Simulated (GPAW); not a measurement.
# Optical spectrum of SnTe, level by level, part 2 of 2

How far do the settings move the optical read-outs of SnTe? The cell comes from an older database entry, whose edges can differ from later determinations, mostly by under a per cent.

GPAW 26.7.0; DFT, LDA, plane-wave PAW (GPAW data sets), scalar-relativistic, RPA, optical limit.

So far. Step 6 (Local-field cutoff, 130 eV): The conductivity's main peak above 1 eV stays at 1.51 eV, at about the same cost with the bands' step included (this step alone took 79 s, against 63 s). Step 6 (Local-field cutoff, 130 eV): The Im ε (base run) has its highest peak at 1.49 eV.

The database entry behind the starting cell differs from later determinations by our own check (about 0.3 % short), so it need not match the best structure at ambient conditions.

### 7. One more variant

In this try the input is made faulty on purpose, to show what that does.

df.py

```python
from gpaw.response.df import DielectricFunction

df = DielectricFunction('full.gpw', frequencies={'type': 'nonlinear', 'domega0': 0.03, 'omega2': 8},
                        ecut=50,
                        eta=0.1,
                        nbands=41,
                        rate=0.1,
                        txt='df.txt')
for direction in ['w']:
    df.get_dielectric_function(xc='RPA', direction=direction, filename=f'df_{direction}.csv')
```

The run is started by

```
> OMP_NUM_THREADS=1 python df.py
```

Numbers of over 12 decimals in the logs are rounded to 6 here.

Log:

```text
Using integrator: PointIntegrator
NonLinearFrequencyDescriptor(from 0.000 to 53.065 eV, 473 points)
Nonperiodic BCs:  [False False False]
Using integrator: PointIntegrator
NonLinearFrequencyDescriptor(from 0.000 to 53.065 eV, 473 points)
Nonperiodic BCs:  [False False False]
Using integrator: PointIntegrator

Calculating chi0 body with:
    Ground state adapter containing:
    Number of spins: 1
    Number of kpoints: 5832
    Number of irreducible kpoints: 195
    Number of completely occupied states: 9
    Number of partially occupied states: 13

    Linear response parametrization:
    q_c: [0.0, 0.0, 0.0]
    Number of frequency points: 473
    Planewave cutoff: 50.0
    Number of bands: 41
    Number of planewaves: 59
    Broadening (eta): 0.1

Integrating chi0 body.

Symmetries of q_c:
    Direct symmetries (Uq -> q): 48
    Indirect symmetries (TUq -> q): 0
In total 48 allowed symmetries.

195 groups of equivalent kpoints. 96.656379% reduction.

Integral kind: spectral function

Calculating chi0 optical extensions with:
    Ground state adapter containing:
    Number of spins: 1
    Number of kpoints: 5832
    Number of irreducible kpoints: 195
    Number of completely occupied states: 9
    Number of partially occupied states: 13

    Linear response parametrization:
    Number of frequency points: 473
    Planewave cutoff: 50.0
    Number of bands: 41
    Number of planewaves: 59
    Broadening (eta): 0.1
Integrating chi0 head and wings.

Symmetries of q_c:
    Direct symmetries (Uq -> q): 48
    Indirect symmetries (TUq -> q): 0
In total 48 allowed symmetries.

195 groups of equivalent kpoints. 96.656379% reduction.

Integral kind: spectral function wings

Calculating drude chi0 with:
    Number of frequency points:473
    Plasma frequency decay rate: 0.1 eV

    Ground state adapter containing:
    Number of spins: 1
    Number of kpoints: 5832
    Number of irreducible kpoints: 195
    Number of completely occupied states: 9
    Number of partially occupied states: 13

Symmetries of q_c:
    Direct symmetries (Uq -> q): 48
    Indirect symmetries (TUq -> q): 0
In total 48 allowed symmetries.

195 groups of equivalent kpoints. 96.656379% reduction.

Integral kind: intraband
Plasma frequency:
[[0.51+0.j 0.  +0.j 0.  -0.j]
 [0.  -0.j 0.51+0.j 0.  -0.j]
 [0.  -0.j 0.  -0.j 0.51+0.j]]

--- standard output ---
[traceback left out]
KeyError: 'w'
```

The job ended after 63 s (1 thread of Arm Neoverse V1, shared host; peak memory 0.33 GiB).

The run ended with an error.

The fault put into the input: a direction that is no axis.

The cure is to go back to the base run's input.

### 8. ALDA kernel

The adiabatic LDA kernel adds short-range exchange and correlation to the response; in crystals it binds no excitons.

This step: DFT, LDA, plane-wave PAW (GPAW data sets), scalar-relativistic, linear-response TDDFT with the ALDA kernel, optical limit (GPAW 26.7.0).

df.py: that of step 7 with these lines changed.

```diff
@@ -8,3 +8,3 @@
                         txt='df.txt')
-for direction in ['w']:
-    df.get_dielectric_function(xc='RPA', direction=direction, filename=f'df_{direction}.csv')
+for direction in ['x']:
+    df.get_dielectric_function(xc='ALDA', direction=direction, filename=f'df_{direction}.csv')
```

The run is started by

```
> OMP_NUM_THREADS=1 python df.py
```

Log:

```text
Using integrator: PointIntegrator
NonLinearFrequencyDescriptor(from 0.000 to 53.065 eV, 473 points)
Nonperiodic BCs:  [False False False]
Using integrator: PointIntegrator
NonLinearFrequencyDescriptor(from 0.000 to 53.065 eV, 473 points)
Nonperiodic BCs:  [False False False]
Using integrator: PointIntegrator

Calculating chi0 body with:
    Ground state adapter containing:
    Number of spins: 1
    Number of kpoints: 5832
    Number of irreducible kpoints: 195
    Number of completely occupied states: 9
    Number of partially occupied states: 13

[...]
Integral kind: spectral function wings

Calculating drude chi0 with:
    Number of frequency points:473
    Plasma frequency decay rate: 0.1 eV

    Ground state adapter containing:
    Number of spins: 1
    Number of kpoints: 5832
    Number of irreducible kpoints: 195
    Number of completely occupied states: 9
    Number of partially occupied states: 13

Symmetries of q_c:
    Direct symmetries (Uq -> q): 48
    Indirect symmetries (TUq -> q): 0
In total 48 allowed symmetries.

195 groups of equivalent kpoints. 96.656379% reduction.

Integral kind: intraband
Plasma frequency:
[[0.51+0.j 0.  +0.j 0.  -0.j]
 [0.  -0.j 0.51+0.j 0.  -0.j]
 [0.  -0.j 0.  -0.j 0.51+0.j]]
```

It took 66 s on 1 thread; peak memory 0.69 GiB.

This step gave:

| Property | Result |
| --- | --- |
| main peak of the optical conductivity above 1 eV, first axis | 1.498 eV |

The runs together. Table of Im ε by photon energy; read off at these points:

```
photon energy (eV)  base run  ALDA kernel
               0.5      20.9         21.4
               1.0      59.1         61.6
               1.5      83.0         86.0
               2.0      36.9         37.3
               2.5      22.3         21.8
               3.0      9.23         8.99
               3.5      6.47         6.35
               4.0      3.16         3.09
               4.5      2.32         2.33
               5.0      2.17         2.26
               5.5      3.47         3.86
               6.0      4.19         4.68
               6.5      4.27         4.67
               7.0      3.72         3.85
               7.5      2.76         2.81
               8.0      1.93         1.94
               8.5      1.54         1.62
               9.0      1.34         1.36
               9.5      1.16         1.16
              10.0      1.10         1.11
              10.5     0.878        0.879
              11.0     0.763        0.754
              11.5     0.708        0.688
              12.0     0.576        0.557
              12.5     0.542        0.519
              13.0     0.501        0.477
              13.5     0.377        0.355
              14.0     0.338        0.328
              14.5     0.297        0.292
```

The conductivity's main peak above 1 eV goes from 1.51 to 1.50 eV, at about the same cost with the bands' step included (this step alone took 66 s, against 63 s).

The Im ε (base run) has its highest peak at 1.49 eV.

### 9. The ladder

Missteps, static runs and runs along another axis are left out of this table.

Times include the step that made the bands; memory is that of the last step alone.

Times are for 1 thread of Arm Neoverse V1, shared host. Results by setting:

```
no.                         run  main peak of the optical conductivity above 1 eV, first axis (eV)     time  memory (GiB)
  1    dielectric function, RPA                                                              1.505  7.7 min          0.33
  2     carrier damping, 0.4 eV                                                              1.505  7.7 min          0.33
  3  local-field cutoff, 130 eV                                                              1.505    8 min          0.95
  4                 ALDA kernel                                                              1.498  7.8 min          0.69
```

### 10. Summary of results

| Item | Value |
| --- | --- |
| main peak of the optical conductivity above 1 eV, first axis | 1.51 eV |

In words: The conductivity's main peak above 1 eV changes by under 1 % in “ALDA kernel”, “local-field cutoff, 130 eV” and “carrier damping, 0.4 eV”. The carriers' damping of 0.1 eV is typed, not computed; it shapes the response at the lowest energies. Spin-orbit coupling is left out although heavy atoms are present. The sum runs over mesh points, so small or evenly spaced maxima can still be ripples of the mesh. The gap is so small that the smearing puts carriers across it; at a true gap they would be absent, and excitons are missing too. GPAW's carrier term has the form −ωp²/(ω + i·rate)², which damps like twice the rate and fails at low energy, so the curves leave the lowest energies out.

[Machine, clock and banner lines and Python warnings are left out of the logs.]

[Logs are printed without paths, hosts, clocks, repeated set-up lines and the standing remarks that a program may print on its own settings, such as how far it seeks lower states.]

[Hosts, paths, dates, database ids (printed as entryN), source tags and the programs' standing remarks are cut or masked in the printed files.]
